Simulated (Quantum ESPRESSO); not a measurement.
# Li2CoCl4: parallel and opposed starts, part 3 of 3

Does Li2CoCl4 prefer parallel or opposed moments, or none?

Quantum ESPRESSO 7.5; PBE with U = 3.5 eV on Co d (ortho-atomic projectors); plane waves with GBRV 1.5 PBE potentials, no spin-orbit coupling.

So far, absolute magnetization (μB): step 2 (run 1 (ferro +)) 3.05.

### Step 6. Run 5 (antiferro q=(0,1/2,0) +−)

This order needs a doubled cell of 14 atoms.

File pw.in:

```
&CONTROL
  calculation = 'scf'
  prefix = 'pwscf'
  outdir = './tmp'
  pseudo_dir = './pseudo'
  disk_io = 'nowf'
/
&SYSTEM
  ibrav = 0
  celldm(1) = 8
  nat = 14
  ntyp = 4
  ecutwfc = 40
  ecutrho = 280
  nbnd = 68
  occupations = 'smearing'
  smearing = 'fd'
  degauss = 0.00367493
  nspin = 2
  starting_magnetization(1) = 0
  starting_magnetization(2) = 0.1765
  starting_magnetization(3) = -0.1765
  starting_magnetization(4) = 0
/
&ELECTRONS
  conv_thr = 2.8d-08
  electron_maxstep = 150
  mixing_beta = 0.3
/
ATOMIC_SPECIES
Li      6.9400 li_pbe_v1.4.uspp.F.UPF
Co1    58.9332 co_pbe_v1.2.uspp.F.UPF
Co2    58.9332 co_pbe_v1.2.uspp.F.UPF
Cl     35.4500 cl_pbe_v1.4.uspp.F.UPF
CELL_PARAMETERS alat
   0.8549172341114   -1.1611346323881    0.0000000000000
   1.7098344682229    2.3222692647761    0.0000000000000
   0.0000000000000    0.0000000000000    0.8478917851250
ATOMIC_POSITIONS crystal
Li      0.5000000000    0.0000000000    0.5000000000
Li      0.5000000000    0.5000000000    0.5000000000
Li      0.0000000000    0.2500000000    0.5000000000
Li      0.0000000000    0.7500000000    0.5000000000
Co1     0.0000000000    0.0000000000    0.0000000000
Co2     0.0000000000    0.5000000000    0.0000000000
Cl      0.7713001700    0.3856500850    0.5000000000
Cl      0.7713001700    0.8856500850    0.5000000000
Cl      0.7664696000    0.1167652000    0.0000000000
Cl      0.7664696000    0.6167652000    0.0000000000
Cl      0.2286998300    0.1143499150    0.5000000000
Cl      0.2286998300    0.6143499150    0.5000000000
Cl      0.2335304000    0.3832348000    0.0000000000
Cl      0.2335304000    0.8832348000    0.0000000000
K_POINTS automatic
6 3 6 0 0 0
HUBBARD {ortho-atomic}
U Co1-3d 3.5000
U Co2-3d 3.5000
```

Launch:

```
OMP_NUM_THREADS=1 mpirun -n 4 pw.x -nk 4 -in pw.in > pw.out
```

Output:

```text
     [... lines left out ...]
Program PWSCF v.7.5 starts
     [... lines left out ...]
     number of atoms/cell      =           14
     [... lines left out ...]
     number of electrons       =       102.00
     number of Kohn-Sham states=           68
     kinetic-energy cutoff     =      40.0000  Ry
     charge density cutoff     =     280.0000  Ry
     scf convergence threshold =      2.8E-08
     [... lines left out ...]
      4 Sym. Ops., with inversion, found
     [... lines left out ...]
     number of k points=    40  Fermi-Dirac smearing, width (Ry)=  0.0037
     [... lines left out ...]
     iteration # 87     ecut=    40.00 Ry     beta= 0.30
     [... lines left out ...]
     Magnetic moment per site  (integrated on atomic sphere of radius R)
     atom   1 (R=0.240)  charge=  2.2596  magn=  0.0004
     atom   2 (R=0.240)  charge=  2.2595  magn= -0.0004
     atom   3 (R=0.240)  charge=  2.2594  magn= -0.0000
     atom   4 (R=0.240)  charge=  2.2594  magn= -0.0000
     atom   5 (R=0.224)  charge= 14.9277  magn=  2.5540
     atom   6 (R=0.224)  charge= 14.9273  magn= -2.5542
     atom   7 (R=0.224)  charge=  4.9807  magn= -0.0942
     atom   8 (R=0.224)  charge=  4.9804  magn=  0.0942
     atom   9 (R=0.224)  charge=  4.9964  magn=  0.0452
     atom  10 (R=0.224)  charge=  4.9967  magn= -0.0452
     atom  11 (R=0.224)  charge=  4.9804  magn=  0.0942
     atom  12 (R=0.224)  charge=  4.9807  magn= -0.0942
     atom  13 (R=0.224)  charge=  4.9967  magn= -0.0452
     atom  14 (R=0.224)  charge=  4.9964  magn=  0.0452
     [... lines left out ...]
     Tr[ns(  5)] (up, down, total) =   4.97782  2.38770  7.36552
     [... lines left out ...]
     Tr[ns(  6)] (up, down, total) =   2.38755  4.97782  7.36537
     [... lines left out ...]
     the Fermi energy is     4.4863 ev
!    total energy              =    -922.26263073 Ry
     estimated scf accuracy    <       0.00000003 Ry
     smearing contrib. (-TS)   =      -0.00511578 Ry
     [... lines left out ...]
     total magnetization       =    -0.00 Bohr mag/cell
     absolute magnetization    =     6.07 Bohr mag/cell
     convergence has been achieved in  87 iterations
```

It took 30 min on 4 MPI ranks of Arm Neoverse V1, shared host; peak memory 1.8 GiB; 2 h of CPU time.

This step gave:

```yaml
smearing_term_ts: 0.06960 eV
magnetization: 0 μB
absolute_magnetization: 6.073 μB
final_state: antiferromagnetic
largest_moment: 2.554 μB
```

### Step 7. Start 6: antiferro q=(1/2,1/2,1/2) +−

This order needs a doubled cell of 14 atoms.

File pw.in:

```
&CONTROL
  calculation = 'scf'
  prefix = 'pwscf'
  outdir = './tmp'
  pseudo_dir = './pseudo'
  disk_io = 'nowf'
/
&SYSTEM
  ibrav = 0
  celldm(1) = 8
  nat = 14
  ntyp = 4
  ecutwfc = 40
  ecutrho = 280
  nbnd = 68
  occupations = 'smearing'
  smearing = 'fd'
  degauss = 0.00367493
  nspin = 2
  starting_magnetization(1) = 0
  starting_magnetization(2) = 0.1765
  starting_magnetization(3) = -0.1765
  starting_magnetization(4) = 0
/
&ELECTRONS
  conv_thr = 2.8d-08
  electron_maxstep = 150
  mixing_beta = 0.3
/
ATOMIC_SPECIES
Li      6.9400 li_pbe_v1.4.uspp.F.UPF
Co1    58.9332 co_pbe_v1.2.uspp.F.UPF
Co2    58.9332 co_pbe_v1.2.uspp.F.UPF
Cl     35.4500 cl_pbe_v1.4.uspp.F.UPF
CELL_PARAMETERS alat
   1.7098344682229   -2.3222692647761    0.0000000000000
   1.7098344682229    0.0000000000000    0.0000000000000
   0.8549172341114   -1.1611346323881    0.8478917851250
ATOMIC_POSITIONS crystal
Li      0.0000000000    0.0000000000    0.5000000000
Li      0.5000000000    0.0000000000    0.5000000000
Li      0.5000000000    0.5000000000    0.5000000000
Li      0.0000000000    0.5000000000    0.5000000000
Co1     0.0000000000    0.0000000000    0.0000000000
Co2     0.5000000000    0.0000000000    0.0000000000
Cl      0.7500000000    0.7713001700    0.5000000000
Cl      0.2500000000    0.7713001700    0.5000000000
Cl      0.2664696000    0.2335304000    0.0000000000
Cl      0.7664696000    0.2335304000    0.0000000000
Cl      0.7500000000    0.2286998300    0.5000000000
Cl      0.2500000000    0.2286998300    0.5000000000
Cl      0.7335304000    0.7664696000    0.0000000000
Cl      0.2335304000    0.7664696000    0.0000000000
K_POINTS automatic
3 6 6 0 0 0
HUBBARD {ortho-atomic}
U Co1-3d 3.5000
U Co2-3d 3.5000
```

Output:

```text
     [... lines left out ...]
Program PWSCF v.7.5 starts
     [... lines left out ...]
     number of atoms/cell      =           14
     [... lines left out ...]
     number of electrons       =       102.00
     number of Kohn-Sham states=           68
     kinetic-energy cutoff     =      40.0000  Ry
     charge density cutoff     =     280.0000  Ry
     scf convergence threshold =      2.8E-08
     [... lines left out ...]
      8 Sym. Ops., with inversion, found
     [... lines left out ...]
     number of k points=    26  Fermi-Dirac smearing, width (Ry)=  0.0037
     [... lines left out ...]
     iteration # 14     ecut=    40.00 Ry     beta= 0.30
     [... lines left out ...]
     Magnetic moment per site  (integrated on atomic sphere of radius R)
     atom   1 (R=0.240)  charge=  2.2607  magn=  0.0000
     atom   2 (R=0.240)  charge=  2.2606  magn=  0.0000
     atom   3 (R=0.240)  charge=  2.2605  magn=  0.0000
     atom   4 (R=0.240)  charge=  2.2607  magn=  0.0000
     atom   5 (R=0.224)  charge= 14.9206  magn=  2.5621
     atom   6 (R=0.224)  charge= 14.9200  magn= -2.5620
     atom   7 (R=0.224)  charge=  4.9833  magn= -0.0000
     atom   8 (R=0.224)  charge=  4.9835  magn= -0.0000
     atom   9 (R=0.224)  charge=  4.9991  magn= -0.0295
     atom  10 (R=0.224)  charge=  4.9992  magn=  0.0295
     atom  11 (R=0.224)  charge=  4.9835  magn= -0.0000
     atom  12 (R=0.224)  charge=  4.9833  magn= -0.0000
     atom  13 (R=0.224)  charge=  4.9991  magn= -0.0295
     atom  14 (R=0.224)  charge=  4.9992  magn=  0.0295
     [... lines left out ...]
     Tr[ns(  5)] (up, down, total) =   4.97553  2.35864  7.33417
     [... lines left out ...]
     Tr[ns(  6)] (up, down, total) =   2.35865  4.97553  7.33418
     [... lines left out ...]
     the Fermi energy is     4.9043 ev
!    total energy              =    -922.35923607 Ry
     estimated scf accuracy    <       0.00000001 Ry
     smearing contrib. (-TS)   =      -0.00000000 Ry
     [... lines left out ...]
     total magnetization       =    -0.00 Bohr mag/cell
     absolute magnetization    =     5.80 Bohr mag/cell
     convergence has been achieved in  14 iterations
```

Run time: 7.4 min. Hardware: 4 MPI ranks; peak memory 1.8 GiB; 30 min of CPU time.

This step gave:

| Item | Value |
| --- | --- |
| smearing term TS | 2.95e-10 eV |
| magnetization | 0 μB |
| absolute magnetization | 5.803 μB |
| final state | antiferromagnetic |
| largest moment | 2.562 μB |

### Step 8. Run 7 (no spin polarisation)

File pw.in:

```
&CONTROL
  calculation = 'scf'
  prefix = 'pwscf'
  outdir = './tmp'
  pseudo_dir = './pseudo'
  disk_io = 'nowf'
/
&SYSTEM
  ibrav = 0
  celldm(1) = 8
  nat = 7
  ntyp = 3
  ecutwfc = 40
  ecutrho = 280
  nbnd = 36
  occupations = 'smearing'
  smearing = 'fd'
  degauss = 0.00367493
/
&ELECTRONS
  conv_thr = 1.4d-08
  electron_maxstep = 150
  mixing_beta = 0.3
/
ATOMIC_SPECIES
Li      6.9400 li_pbe_v1.4.uspp.F.UPF
Co     58.9332 co_pbe_v1.2.uspp.F.UPF
Cl     35.4500 cl_pbe_v1.4.uspp.F.UPF
CELL_PARAMETERS alat
   0.8549172341114   -1.1611346323881    0.0000000000000
   0.8549172341114    1.1611346323881    0.0000000000000
   0.0000000000000    0.0000000000000    0.8478917851250
ATOMIC_POSITIONS crystal
Li      0.5000000000    0.0000000000    0.5000000000
Li      0.0000000000    0.5000000000    0.5000000000
Co      0.0000000000    0.0000000000    0.0000000000
Cl      0.7713001700    0.7713001700    0.5000000000
Cl      0.7664696000    0.2335304000    0.0000000000
Cl      0.2286998300    0.2286998300    0.5000000000
Cl      0.2335304000    0.7664696000    0.0000000000
K_POINTS automatic
6 6 6 0 0 0
HUBBARD {ortho-atomic}
U Co-3d 3.5000
```

Output:

```text
     [... lines left out ...]
Program PWSCF v.7.5 starts
     [... lines left out ...]
     number of atoms/cell      =            7
     [... lines left out ...]
     number of electrons       =        51.00
     number of Kohn-Sham states=           36
     kinetic-energy cutoff     =      40.0000  Ry
     charge density cutoff     =     280.0000  Ry
     scf convergence threshold =      1.4E-08
     [... lines left out ...]
      8 Sym. Ops., with inversion, found
     [... lines left out ...]
     number of k points=    52  Fermi-Dirac smearing, width (Ry)=  0.0037
     [... lines left out ...]
     iteration # 14     ecut=    40.00 Ry     beta= 0.30
     [... lines left out ...]
     Tr[ns(  3)] =   7.66263
     [... lines left out ...]
     the Fermi energy is     5.4767 ev
!    total energy              =    -461.07678677 Ry
     estimated scf accuracy    <          6.1E-09 Ry
     smearing contrib. (-TS)   =      -0.00340262 Ry
     [... lines left out ...]
     convergence has been achieved in  14 iterations
```

It took 51 s on 4 MPI ranks; peak memory 0.65 GiB; 3.4 min of CPU time.

This step gave:

```yaml
smearing_term_ts: 0.04629 eV
final_state: non-magnetic (no spin polarisation)
```

### Step 9. What a mistake does

As a test, an input with a fault in it is run.

Changes to pw.in since step 8:

```diff
@@ -9,3 +9,2 @@
   ibrav = 0
-  celldm(1) = 8
   nat = 7
@@ -14,3 +13,3 @@
   ecutrho = 280
-  nbnd = 36
+  nbnd = 38
   occupations = 'smearing'
@@ -18,2 +17,6 @@
   degauss = 0.00367493
+  nspin = 2
+  starting_magnetization(1) = 0
+  starting_magnetization(2) = 0.1765
+  starting_magnetization(3) = 0
 /
@@ -21,3 +24,3 @@
   conv_thr = 1.4d-08
-  electron_maxstep = 150
+  electron_maxstep = 100
   mixing_beta = 0.3
@@ -28,6 +31,6 @@
 Cl     35.4500 cl_pbe_v1.4.uspp.F.UPF
-CELL_PARAMETERS alat
-   0.8549172341114   -1.1611346323881    0.0000000000000
-   0.8549172341114    1.1611346323881    0.0000000000000
-   0.0000000000000    0.0000000000000    0.8478917851250
+CELL_PARAMETERS angstrom
+   3.6192217400   -4.9155678900    0.0000000000
+   3.6192217400    4.9155678900    0.0000000000
+   0.0000000000    0.0000000000    3.5894800800
 ATOMIC_POSITIONS crystal
@@ -43,2 +46,2 @@
 HUBBARD {ortho-atomic}
-U Co-3d 3.5000
+U Co-3d -4.0000
```

Output:

```text
     [... lines left out ...]
Program PWSCF v.7.5 starts
     Error in routine card_hubbard (2):
     Unknown case for lda_plus_u_kind...
 %%%%%%%%%%%%%%%%%%%%%%%%%%%%%%%%%%%%%%%%%%%%%%%%%%%%%%%%%%%%%%%%%%%%%%%%%%%%%%
     stopping ...
```

The job ended after 0.49 s (4 MPI ranks; peak memory 0.05 GiB).

The program refused the input before any cycle.

The program's message: “card_hubbard (2): Unknown case for lda_plus_u_kind...”

The fault put into the input: a negative U.

### Step 10. Ranking

An order is kept where moments of 0.15 μB or more survive with the typed signs; meshes match where a doubled cell samples the same k points as the first cell.

Orders:

```csv
start,final state,typed order kept,energy over the lowest (meV a seeded atom),largest site moment (μB),net moment (μB a cell of the first run),mesh matched,CPU time (s)
ferro +,ferromagnetic,yes,0,2.572,3,yes,610.4
"antiferro q=(0,0,1/2) +-",antiferromagnetic,yes,123.7,2.561,0,yes,1050
"antiferro q=(0,1/2,1/2) +-",antiferromagnetic,yes,124.8,2.561,0,yes,3481
"antiferro q=(1/2,1/2,0) +-",antiferromagnetic,yes,782.9,2.554,0,yes,2307
"antiferro q=(0,1/2,0) +-",antiferromagnetic,yes,783.4,2.554,0,yes,7304
"antiferro q=(1/2,1/2,1/2) +-",antiferromagnetic,yes,126.2,2.562,0,yes,1781
no spin polarisation,non-magnetic,-,1525,0,0,yes,205.5
```

### Step 11. Fillings of the first corrected shells

```csv
start,type,spin,occupation numbers
ferro +,Co,up,0.994 0.995 0.996 0.996 0.997
ferro +,Co,down,0.038 0.145 0.193 0.987 0.988
"antiferro q=(0,0,1/2) +-",Co1,up,0.991 0.995 0.995 0.997 0.997
"antiferro q=(0,0,1/2) +-",Co1,down,0.038 0.172 0.176 0.987 0.987
"antiferro q=(0,0,1/2) +-",Co2,up,0.038 0.172 0.176 0.987 0.987
"antiferro q=(0,0,1/2) +-",Co2,down,0.991 0.995 0.995 0.997 0.997
"antiferro q=(0,1/2,1/2) +-",Co1,up,0.991 0.995 0.995 0.997 0.997
"antiferro q=(0,1/2,1/2) +-",Co1,down,0.038 0.172 0.176 0.987 0.987
"antiferro q=(0,1/2,1/2) +-",Co2,up,0.038 0.172 0.176 0.987 0.987
"antiferro q=(0,1/2,1/2) +-",Co2,down,0.991 0.995 0.995 0.997 0.997
"antiferro q=(1/2,1/2,0) +-",Co1,up,0.993 0.995 0.996 0.996 0.997
"antiferro q=(1/2,1/2,0) +-",Co1,down,0.158 0.158 0.525 0.560 0.986
"antiferro q=(1/2,1/2,0) +-",Co2,up,0.158 0.158 0.525 0.561 0.986
"antiferro q=(1/2,1/2,0) +-",Co2,down,0.993 0.995 0.996 0.996 0.997
"antiferro q=(0,1/2,0) +-",Co1,up,0.993 0.995 0.996 0.996 0.997
"antiferro q=(0,1/2,0) +-",Co1,down,0.158 0.158 0.525 0.560 0.986
"antiferro q=(0,1/2,0) +-",Co2,up,0.158 0.158 0.526 0.560 0.986
"antiferro q=(0,1/2,0) +-",Co2,down,0.993 0.995 0.996 0.996 0.997
"antiferro q=(1/2,1/2,1/2) +-",Co1,up,0.991 0.995 0.995 0.997 0.997
"antiferro q=(1/2,1/2,1/2) +-",Co1,down,0.038 0.171 0.175 0.987 0.987
"antiferro q=(1/2,1/2,1/2) +-",Co2,up,0.038 0.171 0.175 0.987 0.987
"antiferro q=(1/2,1/2,1/2) +-",Co2,down,0.991 0.995 0.995 0.997 0.997
```

### Step 12. Outcome

```yaml
moments_largest_by_run: 2.57, 2.56, 2.56, 2.55, 2.55, 2.56, 0 μB
spread_of_the_energies_of_the_runs_with_moments: 783 meV a seeded atom
```

In words: Under a U these runs seem to end in unlike orbital states: the fillings of their corrected shells differ, or their energies lie too far apart for exchange alone. The differences are then no exchange energies, and the ranking says little of the magnetic order. Seeding all runs from one set of occupation matrices is the usual remedy.

[Logs and program files are shortened in this print: banners, set-up blocks, solver, clock and traceback lines can be left out without a mark of their own.]

[Logs are printed without paths, hosts, clocks, repeated set-up lines and the standing remarks that a program may print on its own settings, such as how far it seeks lower states.]

[Hosts, paths, dates, database ids (printed as entryN), source tags and the programs' standing remarks are cut or masked in the printed files.]

[Where a cell is said to come from a database of computed structures, the database is the Materials Project.]
